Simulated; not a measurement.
# Charge state +2 of B_i (void) in C (Fd-3m)

Aim: the structure, spin and electronic states of B_i (void) in C (Fd-3m) with charge +2. The model is a cell of 128 host atoms with 1 B put in.

Method: plane-wave PAW DFT, PBEsol; relaxation and single points of a defect supercell at fixed charge in a uniform background.

### 1. Starting point

The cell holds 129 atoms: 128 C and 1 B. Its edges and angles: a = 10.052 Å, b = 10.052 Å, c = 10.052 Å, α = 60.0°, β = 60.0°, γ = 60.0°. It derives from C (space group Fd-3m). Nearest the centre at fractional (0.188, 0.688, 0.688): B129 at 0.00 Å, C61 at 1.54 Å, C55 at 1.54 Å, C31 at 1.54 Å, C63 at 1.54 Å, C54 at 1.78 Å, C56 at 1.78 Å, C62 at 1.78 Å. The cell carries charge +2.

Screening for the image-charge correction: ε∞ = 5.87, ε0 = 5.87, from a response run on this crystal (DFPT, PBEsol) at that run's own cell.

The cell's shortest repeat is 10.1 Å.

Spin is on, and the cell's moment is fixed at 1 μB.

### 2. Relaxing the atoms, PBEsol

Random displacements of about 0.05 Å break the site symmetry at the start, so that the relaxation can reach a distorted minimum if there is one. Forces are taken at one point at (¼, ¼, ¼). The cell holds 2 electrons fewer than the neutral one, with a uniform background that keeps it neutral on the whole. The electron count is odd, so at least one spin is unpaired; this run locks the moment at 1 μB.

File qp2_M1.relax/input.yaml:

```yaml
crystal:
  lattice:
    - [0.0, 1.77688093, 1.77688093]
    - [1.77688093, 0.0, 1.77688093]
    - [1.77688093, 1.77688093, 0.0]
  atoms:
    - { symbol: C, position: [0.0, 0.0, 0.0] }
    - { symbol: C, position: [0.25, 0.25, 0.25] }
  supercell: [4, 4, 4]
  defects: [{ interstitial: { symbol: B, position: [0.1875, 0.6875, 0.6875] } }]
total_charge: 2
basis:
  ecutwfc: 420
  xc_grid: 2
hamiltonian:
  xc: pbesol
  pseudopotentials: { kind: paw, paw: { folder: soft_1 }, xc_functional: pbe }
kpoints:
  mp_grid: { grid: [1, 1, 1], shift: [0.25, 0.25, 0.25] }
magnetization:
  spin_polarized: true
  initial_magnetization: 1
  spin_locking: { lock_magnetization: hard }
scf:
  occupations: { method: fixed }
  max_iter: 60
output:
  forces: true
  charged_corrections: { epsilon: 5.87, static_epsilon: 5.87 }
relax:
  f_tol: 0.02
  max_steps: 80
  random_displacement: { amplitude: 0.05, seed: 9368 }
checkpoint:
  write: "../qp2_M1.relax.run"
  compress: false
  write_wavefunctions: true
  write_every: 100000
```

Run with:

```console
$ dft run input.yaml --threads 4 --pin off --max-ram 7536MiB --backend cpu --events-out ev --progress --plain --runs-dir out
```

Numbers of over 12 decimals in the logs are rounded to 6 here.

What it wrote:

```text
[... repeated set-up lines and file paths are left out, and long positions are rounded to six places ...]
Engine: dft, aarch64-unknown-linux-gnu
Pseudopotentials: kind: paw
Pseudopotential: C, paw, valence charge 4, recommended cutoff 420 eV (normal), soft_1/C.paw
Pseudopotential: B, paw, valence charge 3, recommended cutoff 420 eV (normal), soft_1/B.paw
Functional definition: PBEsol
  exchange = pbesol_x
  correlation = pbesol_c
Crystal: 129 atoms, lattice volume = 718.100 Å³
Basis set: ecut = 420 eV, 14163 PW (Γ), exchange–correlation on 144×144×144 points (8 copies of the dense FFT grid, shifted against one another)
Bands: 386, of which v1, the nominal top of the filled ones, is band 257 counted from 1 (256 counted from 0)
Symmetry: 1 space group operations
k-points: 1
Non-local potential: C, projectors of the file, l = 0: 2, l = 1: 2, l = 2: 1
Non-local potential: B, projectors of the file, l = 0: 2, l = 1: 2, l = 2: 1
PAW form: soft (Blöchl's): semilocal exchange-correlation on the pseudo side does not see the compensation charge
PAW frozen core: C, regenerated for the run's functional, and the local potential with it (the file was generated under x = pbe(κ = 0.804, μ = 0.219515), c = pbe(β = 0.066725))
PAW frozen core: B, regenerated for the run's functional, and the local potential with it (the file was generated under x = pbe(κ = 0.804, μ = 0.219515), c = pbe(β = 0.066725))
PAW one-centre angular grid: C, 110 points (default); XC on 64 Gauss nodes
PAW one-centre angular grid: B, 110 points (default); XC on 64 Gauss nodes
Initial density: superposition of atomic densities (chi_scale 0.1, normalization cell, long waves kept (reshape's long-wave potential 0.12 eV rms))
Starting moments: Σ|m| = 1 μB on 129 of 129 sites
Initial wavefunctions: pseudopotential atomic-orbital guess
Functional: x = pbesol(κ = 0.804, μ = 0.123457), c = pbesol(β = 0.046)
SCF iter   1: F=—  HF=-31769.264725 eV  |F-HF|=—  |Δ(HF+E_count)|=         —  Δρ=7.07e-2 (↑7.06e-2 ↓7.07e-2)  dr2=1.02e2  dr2_m=6.73e-2  M=1.000 μB ∫|m|=1.001 μB  β_m=0.30  ethr=3.10e-3  ⟨swp⟩=4.0  Hψ=2618  notcnv=0  defer=250
preconditioner: auto → Resta (q_TF=auto, 2.580 Å⁻¹)  ε∞=4.3  [insulator: Δε(μ)=0.736 eV  Ē_g=17.223 eV  n_scr=180 (ndim 8)  ℏωp=31.4 eV  f_vac=0.000  ε∞_Penn≈4.3]
spin=Collinear: Resta preconditioning applied to the charge; magnetization (m = ρ↑ − ρ↓) channel mixes plain (no charge-response kernel on spin).
SCF iter   2: F=—  HF=-31750.663137 eV  |F-HF|=—  |Δ(HF+E_count)|=    1.86e1  Δρ=5.13e-2 (↑5.11e-2 ↓5.13e-2)  dr2=5.40e1  dr2_m=3.34e-2  M=1.000 μB ∫|m|=1.007 μB  β_m=0.65  ethr=3.10e-3  ⟨swp⟩=3.0  Hψ=1306  notcnv=0  defer=252
SCF iter   3: F=—  HF=-31729.527375 eV  |F-HF|=—  |Δ(HF+E_count)|=    2.11e1  Δρ=3.85e-3 (↑3.85e-3 ↓3.83e-3)  dr2=1.91e-1  dr2_m=4.43e-4  M=1.000 μB ∫|m|=1.066 μB  β_m=0.76  ethr=3.10e-3  ⟨swp⟩=3.0  Hψ=1047  notcnv=0  defer=254
SCF iter   4: F=—  HF=-31729.666305 eV  |F-HF|=—  |Δ(HF+E_count)|=   1.39e-1  Δρ=1.37e-3 (↑1.37e-3 ↓1.29e-3)  dr2=2.95e-2  dr2_m=2.54e-4  M=1.000 μB ∫|m|=1.075 μB  β_m=0.84  ethr=3.72e-5  ⟨swp⟩=3.0  Hψ=1305  notcnv=0  defer=255
SCF iter   5: F=—  HF=-31729.682826 eV  |F-HF|=—  |Δ(HF+E_count)|=   1.65e-2  Δρ=3.41e-4 (↑3.41e-4 ↓2.26e-4)  dr2=3.14e-3  dr2_m=8.37e-5  M=1.000 μB ∫|m|=1.079 μB  β_m=0.76  ethr=5.75e-6  ⟨swp⟩=3.0  Hψ=980  notcnv=0  defer=255
SCF iter   6: F=—  HF=-31729.682131 eV  |F-HF|=—  |Δ(HF+E_count)|=   6.95e-4  Δρ=6.87e-5 (↑6.87e-5 ↓6.31e-5)  dr2=7.67e-5  dr2_m=1.21e-6  M=1.000 μB ∫|m|=1.079 μB  β_m=0.78  ethr=6.12e-7  ⟨swp⟩=2.0  Hψ=886  notcnv=0  defer=255
SCF iter   7: F=-31729.682180 eV  HF=-31729.682175 eV  |F-HF|=4.85e-6  |Δ(HF+E_count)|=   4.41e-5  Δρ=2.18e-5 (↑2.18e-5 ↓2.04e-5)  dr2=4.71e-6  dr2_m=2.96e-8  M=1.000 μB ∫|m|=1.079 μB  ethr=1.95e-9  ⟨swp⟩=4.0  Hψ=1873  notcnv=0
SCF 1 converged in 7 iterations: F = -31729.682180 eV  dr2 = 4.71e-6
  greatest PAW one-centre occupation: 0.711 electrons in one spin orbital (limit 2), on the B atom at site 128 (counted from 0), in its partial waves of l = 0
relax step   1: F+E_penalty+E_count = -31729.68217999 eV  Δ(F+E_penalty+E_count) = +0.000e0 eV  max|allowed force component| = 5.011e0 eV/Å  Δτ_max = 0.0000 Å  (7 SCF iters, dr2 threshold 1.00e-5 eV, accepted)
[... the SCF cycles and remarks between the steps are left out from here to the last step ...]
relax step   2: F+E_penalty+E_count = -31736.28345229 eV  Δ(F+E_penalty+E_count) = -6.601e0 eV  max|allowed force component| = 2.587e0 eV/Å  Δτ_max = 0.0653 Å  (5 SCF iters, dr2 threshold 1.00e-4 eV, accepted)
relax step   3: F+E_penalty+E_count = -31737.80823379 eV  Δ(F+E_penalty+E_count) = -1.525e0 eV  max|allowed force component| = 1.372e0 eV/Å  Δτ_max = 0.2000 Å  (6 SCF iters, dr2 threshold 1.00e-4 eV, accepted)
relax step   4: F+E_penalty+E_count = -31738.18146569 eV  Δ(F+E_penalty+E_count) = -3.732e-1 eV  max|allowed force component| = 1.410e0 eV/Å  Δτ_max = 0.0989 Å  (6 SCF iters, dr2 threshold 1.00e-4 eV, accepted)
relax step   5: F+E_penalty+E_count = -31738.27872461 eV  Δ(F+E_penalty+E_count) = -9.726e-2 eV  max|allowed force component| = 2.070e0 eV/Å  Δτ_max = 0.2000 Å  (7 SCF iters, dr2 threshold 1.00e-4 eV, accepted)
relax step   6: F+E_penalty+E_count = -31738.37361262 eV  Δ(F+E_penalty+E_count) = -9.489e-2 eV  max|allowed force component| = 1.047e0 eV/Å  Δτ_max = 0.1467 Å  (6 SCF iters, dr2 threshold 1.00e-4 eV, accepted)
relax step   7: F+E_penalty+E_count = -31738.54039288 eV  Δ(F+E_penalty+E_count) = -1.668e-1 eV  max|allowed force component| = 2.898e0 eV/Å  Δτ_max = 0.2000 Å  (6 SCF iters, dr2 threshold 1.00e-4 eV, accepted)
relax step   8: F+E_penalty+E_count = -31738.76200121 eV  Δ(F+E_penalty+E_count) = -2.216e-1 eV  max|allowed force component| = 7.916e-1 eV/Å  Δτ_max = 0.0603 Å  (6 SCF iters, dr2 threshold 1.00e-4 eV, accepted)
relax step   9: F+E_penalty+E_count = -31738.80722392 eV  Δ(F+E_penalty+E_count) = -4.522e-2 eV  max|allowed force component| = 1.287e0 eV/Å  Δτ_max = 0.2000 Å  (7 SCF iters, dr2 threshold 4.68e-5 eV, accepted)
relax step  10: F+E_penalty+E_count = -31738.94791288 eV  Δ(F+E_penalty+E_count) = -1.407e-1 eV  max|allowed force component| = 5.416e-1 eV/Å  Δτ_max = 0.0454 Å  (5 SCF iters, dr2 threshold 1.00e-4 eV, accepted)
relax step  11: F+E_penalty+E_count = -31738.87172213 eV  Δ(F+E_penalty+E_count) = +7.619e-2 eV  max|allowed force component| = 1.439e0 eV/Å  Δτ_max = 0.2000 Å  (7 SCF iters, dr2 threshold 5.20e-5 eV, rejected (line search))
relax step  12: F+E_penalty+E_count = -31738.98140162 eV  Δ(F+E_penalty+E_count) = -3.349e-2 eV  max|allowed force component| = 2.607e-1 eV/Å  Δτ_max = 0.0696 Å  (9 SCF iters, accepted)
relax step  13: F+E_penalty+E_count = -31738.99115363 eV  Δ(F+E_penalty+E_count) = -9.752e-3 eV  max|allowed force component| = 2.734e-1 eV/Å  Δτ_max = 0.0258 Å  (6 SCF iters, dr2 threshold 1.20e-5 eV, accepted)
relax step  14: F+E_penalty+E_count = -31739.02362971 eV  Δ(F+E_penalty+E_count) = -3.248e-2 eV  max|allowed force component| = 7.211e-1 eV/Å  Δτ_max = 0.1500 Å  (7 SCF iters, dr2 threshold 1.73e-5 eV, accepted)
relax step  15: F+E_penalty+E_count = -31739.03937103 eV  Δ(F+E_penalty+E_count) = -1.574e-2 eV  max|allowed force component| = 4.655e-1 eV/Å  Δτ_max = 0.0300 Å  (5 SCF iters, dr2 threshold 1.00e-4 eV, accepted)
relax step  16: F+E_penalty+E_count = -31739.04551023 eV  Δ(F+E_penalty+E_count) = -6.139e-3 eV  max|allowed force component| = 1.039e0 eV/Å  Δτ_max = 0.2000 Å  (7 SCF iters, dr2 threshold 9.03e-5 eV, accepted)
relax step  17: F+E_penalty+E_count = -31739.32167262 eV  Δ(F+E_penalty+E_count) = -2.762e-1 eV  max|allowed force component| = 1.004e0 eV/Å  Δτ_max = 0.2000 Å  (6 SCF iters, dr2 threshold 1.00e-4 eV, accepted)
relax step  18: F+E_penalty+E_count = -31739.58402685 eV  Δ(F+E_penalty+E_count) = -2.624e-1 eV  max|allowed force component| = 4.025e-1 eV/Å  Δτ_max = 0.1355 Å  (6 SCF iters, dr2 threshold 1.00e-4 eV, accepted)
relax step  19: F+E_penalty+E_count = -31739.60982371 eV  Δ(F+E_penalty+E_count) = -2.580e-2 eV  max|allowed force component| = 5.237e-2 eV/Å  Δτ_max = 0.0191 Å  (4 SCF iters, dr2 threshold 2.60e-5 eV, accepted)
relax step  20: F+E_penalty+E_count = -31739.60995490 eV  Δ(F+E_penalty+E_count) = -1.312e-4 eV  max|allowed force component| = 3.463e-2 eV/Å  Δτ_max = 0.0030 Å  (5 SCF iters, accepted)
SCF iter   1: F=—  HF=-31739.611468 eV  |F-HF|=—  |Δ(HF+E_count)|=         —  Δρ=9.46e-5 (↑9.46e-5 ↓9.29e-5)  dr2=1.46e-4  dr2_m=6.33e-7  M=1.000 μB ∫|m|=1.064 μB  β_m=0.30  ethr=2.34e-7  ⟨swp⟩=4.5  Hψ=1458  notcnv=0  defer=255
SCF iter   2: F=—  HF=-31739.611436 eV  |F-HF|=—  |Δ(HF+E_count)|=   3.19e-5  Δρ=6.66e-5 (↑6.66e-5 ↓6.54e-5)  dr2=6.84e-5  dr2_m=3.22e-7  M=1.000 μB ∫|m|=1.064 μB  β_m=0.63  ethr=2.84e-8  ⟨swp⟩=1.0  Hψ=788  notcnv=0  defer=254
SCF iter   3: F=—  HF=-31739.610702 eV  |F-HF|=—  |Δ(HF+E_count)|=   7.34e-4  Δρ=5.26e-6 (↑5.26e-6 ↓5.15e-6)  dr2=4.34e-7  dr2_m=2.28e-9  M=1.000 μB ∫|m|=1.064 μB  β_m=0.63  ethr=1.33e-8  ⟨swp⟩=2.0  Hψ=1004  notcnv=0  defer=248
SCF iter   4: F=-31739.610702 eV  HF=-31739.610702 eV  |F-HF|=4.76e-9  |Δ(HF+E_count)|=   1.05e-7  Δρ=1.34e-6 (↑1.34e-6 ↓1.33e-6)  dr2=3.06e-8  dr2_m=2.15e-10  M=1.000 μB ∫|m|=1.064 μB  ethr=1.95e-11  ⟨swp⟩=4.0  Hψ=1856  notcnv=0
SCF 21 converged in 4 iterations: F = -31739.610702 eV  dr2 = 3.06e-8
relax step  21: F+E_penalty+E_count = -31739.61070223 eV  Δ(F+E_penalty+E_count) = -7.473e-4 eV  max|allowed force component| = 1.186e-2 eV/Å  Δτ_max = 0.0011 Å  (4 SCF iters, accepted)
NSCF: frozen V_eff on 1 k-points
the band table was solved once a step of the walk had ended and its energy, with any forces and stress, was formed, with the checks that follow a solve (3630 applications of the Hamiltonian). They found nothing against the state; [...]
SCF converged after 4 iterations
Magnetization: 1.0000 μB (257.0000 up, 256.0000 down)
Absolute magnetization: 1.0672 μB (∫|ρ↑−ρ↓|, with the PAW one-centre terms)
Spin contamination: 0.0019 ħ² per cell (⟨S²⟩ above its minimum at these occupations)
Per-site moments (μB) at R_I (Å): [(1.2259977575607206e-5, 0.633878), (9.779441829109044e-5, 0.633666), (-7.912815354491079e-6, 0.633666), [... 126 left out ...]
Free energy (F): -31739.610702 eV
Harris-Foulkes:  -31739.610702 eV  (|F-HF|=4.76e-9)
Internal energy: -31739.610702 eV  (E = F + TS)
E sigma→0 (E₀):  -31739.610702 eV
Fermi energy:    13.832754 (↑ 13.832754, ↓ 13.473750) eV
--- Per-component energies (eV) ---
  E_band       = 2325.819160
  E_kinetic    = 11563.194773
  E_local      = -6940.878272  (includes V_loc(G=0)·N_el)
  E_nonlocal   = 2943.464241
  E_hartree    = 1653.336849
  E_xc         = -6091.490926
  E_vxc        = -7543.883136  (∫ρ·V_xc dr)
  E_paw        = -12373.367525  (= ΣΔE_a)
  E_vpaw       = -1002.754870  (= ΣTr[D̂ρ^β])
  E_aug_tail   = 0.002616  (compensation charges beyond the density's cutoff)
  E_ewald      = -22496.588032
  E_core_change = 2.715573  (= ΣΔE_core)
  E_smearing   = -0.000000  (= −TS)
  E_closure    = -0.000000  (closes the sum)
  E_deformation_potential = 43.994946  (in the stress; not in F)
  Σ components = -31739.610702   (vs F -31739.610702, Δ=0.00e0)
--- Forces (eV/Å), atoms counted from 1 ---
  atom   1  C      0.00096878     0.00148907     0.00035636
  atom   2  C     -0.00166231    -0.00284393     0.00013391
  [... 27 atoms left out ...]
  atom  30  C     -0.00041970     0.00811924    -0.00029011
  atom  31  C     -0.00176556     0.00571904     0.00441361
  atom  32  C     -0.01020549     0.00239326     0.00280975
  [... 21 atoms left out ...]
  atom  54  C      0.00226370     0.01185702     0.00815621
  atom  55  C      0.00851162    -0.00344568     0.00174675
  atom  56  C     -0.00687474    -0.00971448     0.01060173
  [... 4 atoms left out ...]
  atom  61  C      0.00976217     0.00866422    -0.00770971
  atom  62  C     -0.00483747     0.00596873    -0.00371597
  atom  63  C     -0.00808709    -0.00136047    -0.01167232
  [... 65 atoms left out ...]
  atom 129  B      0.00641974    -0.00604784     0.00649291
  max |Σ_I F_I| component: 3.88e-5 eV/Å
--- Charged-cell corrections in eV (Makov–Payne, q = +2.000 e, ε = 5.870) ---
  F (periodic)     = -31739.610702  (uncorrected; the corrections below are reported, never added to it)
  E_corr1          = +1.582420  (monopole, q²α_M/2εL)
  F Makov-Payne    = -31738.028283  (F + E_corr1; no measured alignment; for a localised charge, not one spread in a band: unchecked)
  no potential alignment in this run, which stands beside a crystal: run the host's input off dft write-host-input, and read the two finished runs by dft place-levels (neither reads a slab, a wire or a sheet, whose cell leaves a vacuum)
--- Band table (eV) ---
  k-point 0 ↑: bands = ["-8.5024", "-7.4521", "-6.8815", "-6.7516", [... 378 left out ...] "24.4924", "24.5154", "24.5954", "24.6224"]
  k-point 0 ↓: bands = ["-8.3868", "-7.4064", "-6.8515", "-6.7272", [... 378 left out ...] "24.5037", "24.5289", "24.6045", "24.6310"]
--- Relaxed structure (21 steps of the walk, 20 accepted, 0 SCFs on fresh bases) ---
  F+E_penalty+E_count = -31739.61070223 eV   max|allowed force component| = 1.186e-2 eV/Å
  atoms:
    - { symbol: C, position: [-0.001300, 0.000588, 9.46513796566083e-5] }
    - { symbol: C, position: [0.061382, 0.062975, 0.062492] }
    [... 27 atoms left out ...]
    - { symbol: C, position: [0.055711, 0.816068, 0.561811] }
    - { symbol: C, position: [-0.004167, 0.751420, 0.750916] }
    - { symbol: C, position: [0.055749, 0.816208, 0.815693] }
    [... 21 atoms left out ...]
    - { symbol: C, position: [0.319591, 0.555026, 0.554489] }
    - { symbol: C, position: [0.240647, 0.493267, 0.757189] }
    - { symbol: C, position: [0.319989, 0.555501, 0.819472] }
    [... 4 atoms left out ...]
    - { symbol: C, position: [0.240675, 0.757677, 0.492786] }
    - { symbol: C, position: [0.319945, 0.819928, 0.555053] }
    - { symbol: C, position: [0.241002, 0.758264, 0.757686] }
    [... 65 atoms left out ...]
    - { symbol: B, position: [0.280350, 0.656528, 0.656167] }
```

It took 12 min on 4 threads of Arm Neoverse V1, shared host; peak memory 3.3 GiB; 45 min of CPU time.

Relaxation path:

```csv
step,energy less that of the first step (eV),largest force component (eV/Å)
1,0.0000,5.0106
2,-6.6013,2.5869
3,-8.1261,1.3724
4,-8.4993,1.4098
5,-8.5965,2.0700
6,-8.6914,1.0465
7,-8.8582,2.8978
8,-9.0798,0.7916
9,-9.1250,1.2868
10,-9.2657,0.5416
11,-9.1895,1.4389
12,-9.2992,0.2607
13,-9.3090,0.2734
14,-9.3414,0.7211
15,-9.3572,0.4655
16,-9.3633,1.0393
17,-9.6395,1.0045
18,-9.9018,0.4025
19,-9.9276,0.0524
20,-9.9278,0.0346
21,-9.9285,0.0119
```

Relaxation step 11 was tried and not accepted.

The atoms that moved most (Å, from the sites as typed, ahead of the random displacement, the mean shift of all atoms taken out):

```csv
atom,dx,dy,dz,length
B129,-0.441,0.441,0.440,0.764
C63,0.115,-0.005,-0.005,0.115
C55,0.005,-0.011,-0.114,0.114
C61,0.005,-0.113,-0.011,0.114
C54,-0.108,-0.002,-0.002,0.108
C56,0.002,0.107,0.004,0.107
C62,0.002,0.004,0.106,0.106
C32,0.051,-0.021,-0.021,0.059
```

The largest force component ends at 0.0119 eV/Å, within the tolerance of 0.02 eV/Å. The energy fell by 9.93 eV, counted from the randomly displaced start.

Neighbours of B129 at the end:

```csv
atom,distance (Å)
C55,1.571
C56,1.571
C62,1.571
C61,1.571
C54,1.574
C63,1.574
C86,2.334
C31,2.335
C87,2.359
C24,2.359
C93,2.359
C30,2.360
C85,2.360
C32,2.361
```

[end of part 1 of 2]

[Logs are printed without paths, hosts, clocks, repeated set-up lines and the standing remarks that a program may print on its own settings, such as how far it seeks lower states.]

[Hosts, paths, dates, database ids (printed as entryN), source tags and the programs' standing remarks are cut or masked in the printed files.]

[A defect's name tells the site on which it was built; relaxed atoms can leave that site.]

[For some hosts the program warned that the k-mesh of the response run may be too coarse for force constants and the static dielectric constant; such warnings are not shown here.]
